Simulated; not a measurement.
# CsCl (Pm-3m): phonons and vibrational spectra, part 2 of 2

Wanted: phonon frequencies of CsCl (Pm-3m) and what follows from them.

DFT PBE, scalar-relativistic, plane waves, PAW; PAW set soft_1.

So far. Step 3 (Relaxing to small forces for the phonons): The forces vanish by symmetry and the pressure is 0.004 GPa, within the tolerances set. The cell now holds 37.19 Å³/atom. The relaxed cell has a = 4.206 Å (conventional setting).

## Step 4: Zone-centre response

The zone centre is the only wavevector solved here; it holds the modes that light can see, as far as symmetry allows. The response to a homogeneous field gives the Born charges and the dielectric tensor.

File input.yaml:

```yaml
crystal:
  lattice:
    - [4.2056660179, 0.0, 0.0]
    - [0.0, 4.2056660179, 0.0]
    - [0.0, 0.0, 4.2056660179]
  atoms:
    - { symbol: Cs, position: [0.0, 0.0, 0.0] }
    - { symbol: Cl, position: [0.5, 0.5, 0.5] }
kpoints:
  mp_grid: { grid: [6, 6, 6] }
hamiltonian:
  xc: pbe
  pseudopotentials: { kind: paw, paw: { folder: soft_1 } }
scf:
  occupations: { method: fixed }
output:
  eigenvalues: true
phonons:
  method: dfpt
  dielectric: true
  rigid_motions: translations
```

On the command line:

```bash
dft run input.yaml --threads 4 --pin off --max-ram 7168MiB --backend cpu --events-out ev --progress --plain --runs-dir out
```

Numbers of over 12 decimals in the logs are rounded to 6 here.

Log:

```text
[...]
Crystal: 2 atoms, lattice volume = 74.388 Å³
Basis set: ecut = 420 eV, 1419 PW (Γ), exchange–correlation on 60×60×60 points (8 copies of the dense FFT grid, shifted against one another)
Bands: 12, of which v1, the nominal top of the filled ones, is band 8 counted from 1 (7 counted from 0)
Symmetry: 48 space group operations
k-points: 40 of 216 (irreducible under 8 space group operations, time reversal used)
[...]
SCF iter   1: F=—  HF=-6754.872457 eV  |F-HF|=—  |Δ(HF+E_count)|=         —  Δρ=3.61e-2  dr2=1.73e0  ethr=3.10e-3  ⟨swp⟩=5.3  Hψ=2702  notcnv=0  defer=61
[...]
SCF iter   8: F=-6754.276631 eV  HF=-6754.276631 eV  |F-HF|=9.09e-13  |Δ(HF+E_count)|=  2.19e-10  Δρ=7.20e-8  dr2=4.11e-12  ethr=1.00e-12  ⟨swp⟩=10.2  Hψ=3713  notcnv=0
SCF 1 converged in 8 iterations: F = -6754.276631 eV  dr2 = 4.11e-12
[...]
DFPT response loops at Γ: preconditioner auto → none (the input reference at scf.mixing.eps_inf says where Resta's filter doesn't serve); β = 0.50; Broyden in place of MSR1
── the response to a field inside a basis, on 6×6×6 k-points: an SCF that follows is theirs, and a resumed run solves both again ──
Bands: 9, of which v1, the nominal top of the filled ones, is band 8 counted from 1 (7 counted from 0)
k-points: 10 of 216
[...]
Eigensolver: Dense (10 Hₖ)
SCF iter   1: F=—  HF=-6754.275529 eV  |F-HF|=—  |Δ(HF+E_count)|=         —  Δρ=4.40e-5  dr2=2.10e-7  ethr=1.00e-1
[...]
SCF iter   2: F=-6754.275531 eV  HF=-6754.275530 eV  |F-HF|=2.60e-7  |Δ(HF+E_count)|=   7.60e-7  Δρ=2.21e-5  dr2=5.25e-8  ethr=1.31e-9
SCF 1 converged in 2 iterations: F = -6754.275531 eV  dr2 = 5.25e-8
[...]
SCF converged after 8 iterations
Free energy (F): -6754.276631 eV
[...]
Internal energy: -6754.276631 eV  (E = F + TS)
E sigma→0 (E₀):  -6754.276631 eV
Fermi energy:    2.540633 eV
[...]
--- Band table (eV; the first three rows and the last of 40) ---
  k-point 0: bands = [... 4 lower, -3.4383, 2.5406, 2.5406, 2.5406, 7.5490, 7.9861, 7.9861, 12.3522]
  k-point 1: bands = [... 4 lower, -3.4107, 2.2309, 2.4966, 2.4966, 8.1324, 8.1569, 8.5740, 12.1249]
  k-point 2: bands = [... 4 lower, -3.3541, 1.7171, 2.4052, 2.4052, 8.6010, 9.2490, 10.0656, 11.8636]
  k-point 39: bands = [... 4 lower, -3.9013, 1.5900, 1.5900, 1.5900, 10.7867, 10.7867, 10.7867, 12.6577]
--- Phonons (Γ-DFPT): 2 representative perturbations + reference, on 40 of 216 k-points (Σ response iterations 7) ---
  k mesh reduced under 8 symmetry operations, with k and −k counted as one. Each operation leaves every solved perturbation unchanged. A smaller set is not considered because the run solves the response to a homogeneous field
  ASR residual: 5.977e-4 → 0.000e0 eV/Å²; symmetrization residual: 3.930e-6 eV/Å²
  ASR residual per site (eV/Å²): 5.98e-4 7.76e-5
  Γ frequencies (cm⁻¹): 0.00 0.00 0.00 74.02 74.02 74.02
  ε∞ (high-frequency dielectric tensor):
        2.740063    -0.000000     0.000000
       -0.000000     2.740063     0.000000
        0.000000     0.000000     2.740063
  ε⁰ (static dielectric tensor: ions relaxed, cell fixed):
       10.268318    -0.000000    -0.000000
       -0.000000    10.268318    -0.000000
       -0.000000    -0.000000    10.268318
  ε⁰ − ε∞ (ionic part):
        7.528255    -0.000000    -0.000000
       -0.000000     7.528255    -0.000000
       -0.000000    -0.000000     7.528255
  softest optical mode at Γ: 74.02 cm⁻¹; the repairs (sum rule, projections) moved no ω² at Γ by more than (1.18 cm⁻¹)²
  Born effective charges Z* (e; rows j = field, columns β = displacement):
    site 0:
         1.32102   -0.00000    0.00000
        -0.00000    1.32102    0.00000
        -0.00000    0.00000    1.32102
    site 1:
        -1.32102    0.00000    0.00000
         0.00000   -1.32102    0.00000
         0.00000   -0.00000   -1.32102
  Z* charge neutrality: 4.224e-4 e pre-enforcement
  solved inside a basis spanned on kpoints, on 6×6×6 k-points, its susceptibility summed on 10×10×10: ε∞ is read to err by 5.3e-3, Z* by 9.7e-3 e (field_mesh: kpoints solves on kpoints); Z* is corrected for what the basis lacks
  optical modes at Γ without the LO–TO term, one row a degenerate level:
      ω (cm⁻¹)  modes    IR ((D/Å)²/amu)
         74.02      3             4.3159
  optical modes at Γ + LO–TO along q̂ = [1.0000, 0.0000, 0.0000]:
      ω (cm⁻¹)  modes    IR ((D/Å)²/amu)
         74.02      2             2.8772
        143.29      1             1.4386
  optical modes at Γ + LO–TO along q̂ = [0.0000, 1.0000, 0.0000]:
      ω (cm⁻¹)  modes    IR ((D/Å)²/amu)
         74.02      2             2.8772
        143.29      1             1.4386
  optical modes at Γ + LO–TO along q̂ = [0.0000, 0.0000, 1.0000]:
      ω (cm⁻¹)  modes    IR ((D/Å)²/amu)
         74.02      2             2.8772
        143.29      1             1.4386
```

Wall time 51 s (4 threads of Intel Xeon at 2.50GHz (Skylake/Cascade Lake), shared host); peak memory 0.5 GiB; 57 s of CPU time.

Numbers from this step:

```
sum-rule residual before enforcement                    : 5.98e-4 eV/Å²
miss of the charge sum rule                             : 4.22e-4 e
estimated error of the dielectric tensor                : 0.005284
estimated error of the Born charges                     : 0.009653 e
point group                                             : m-3m
highest optical mode at the zone centre (no LO-TO term) : 74.02 cm⁻¹
lowest optical zone-centre mode                         : 74.02 cm⁻¹
mean high-frequency dielectric constant                 : 2.740
largest Born charge (third of the trace)                : 1.321 e
mean static dielectric constant                         : 10.27
top of the zone-centre spectrum with the field          : 143.3 cm⁻¹
```

Without the LO-TO term. Patterns of degenerate modes are one choice out of their space. Modes at Γ, with each element's share of the kinetic energy:

```csv
mode,frequency (cm⁻¹),symmetry,Cs %,Cl %
1,0.0,acoustic,79,21
2,0.0,acoustic,79,21
3,0.0,acoustic,79,21
4,74.0,T1u,21,79
5,74.0,T1u,21,79
6,74.0,T1u,21,79
```

Displacements in mode 6 (74.0 cm⁻¹), the largest set to 1:
```
Cs1  0.00  0.00 -0.27
Cl2  0.00  0.00  1.00
```

Optical modes at the zone centre, without and with the macroscopic field of the longitudinal modes; each column is sorted by frequency, so a row need not hold one and the same mode. Modes with and without the field, by row:

```
rank among optical modes  no field (cm⁻¹)  q along (1, 0, 0) (cm⁻¹)
                       1               74                        74
                       2               74                        74
                       3               74                     143.3
```

Born charge (rows field, columns displacement) (e), principal values of the symmetric part by kind of site:

```csv
atom,atoms with these values,low,middle,high,mean
Cs1,1,1.32,1.32,1.32,1.32
Cl2,1,-1.32,-1.32,-1.32,-1.32
```

In full for Cs1:

```
1.32 0.00 0.00
0.00 1.32 0.00
0.00 0.00 1.32
```

High-frequency dielectric tensor:

```
2.74 0.00 0.00
0.00 2.74 0.00
0.00 0.00 2.74
```

Static dielectric tensor (ions relaxed, fixed cell):

```
10.27  0.00  0.00
 0.00 10.27  0.00
 0.00  0.00 10.27
```

Transverse modes. Lines of the infrared spectrum (strongest = 100):

```
position (cm⁻¹)  label  relative intensity
             74    T1u                 100
```

Before it was imposed, the acoustic sum rule was missed by 6.0e-4 eV/Å² and the charge sum rule by 4.2e-4 e. Small misses are needed for a sound result but don't prove that mesh and cutoff are converged. The lowest optical mode is real, 74.0 cm⁻¹.

## Step 5: Results

* space group after relaxation (within 0.01 Å): Pm-3m
* volume per atom: 37.2 Å³
* gap on the k-mesh: 5.01 eV
* highest optical mode at the zone centre (no LO-TO term): 74.0 cm⁻¹
* top of the zone-centre spectrum with the field: 143 cm⁻¹
* lowest optical zone-centre mode: 74.0 cm⁻¹
* mean high-frequency dielectric constant: 2.74
* mean static dielectric constant: 10.3
* largest Born charge (third of the trace): 1.32 e
* imaginary modes at Γ (the only wavevector solved): none

**Reading.** The structure is stable against zone-centre distortions, since no mode there is imaginary; other wavevectors were not solved, so zone-boundary instabilities are untested. Without the field, the optical modes at Γ form one degenerate level at 74 cm⁻¹. No dispersion was computed. The highest mode in this list at Γ, 74.0 cm⁻¹, is mostly motion of Cl (79 % of the kinetic energy). With the macroscopic field of the longitudinal modes the top of the zone-centre spectrum lies at 143 cm⁻¹, against 74 cm⁻¹ without it. Lattice motion raises the mean dielectric constant from 2.740 to 10.27. The strongest infrared line is at 74 cm⁻¹. Spin-orbit coupling is left out, which can matter for the heavy elements here. These are harmonic frequencies at zero temperature: anharmonic shifts, linewidths and thermal expansion are left out.

[Logs are printed without paths, hosts, clocks, repeated set-up lines and the standing remarks that a program may print on its own settings, such as how far it seeks lower states.]

[Hosts, paths, dates, database ids (printed as entryN), source tags and the programs' standing remarks are cut or masked in the printed files.]
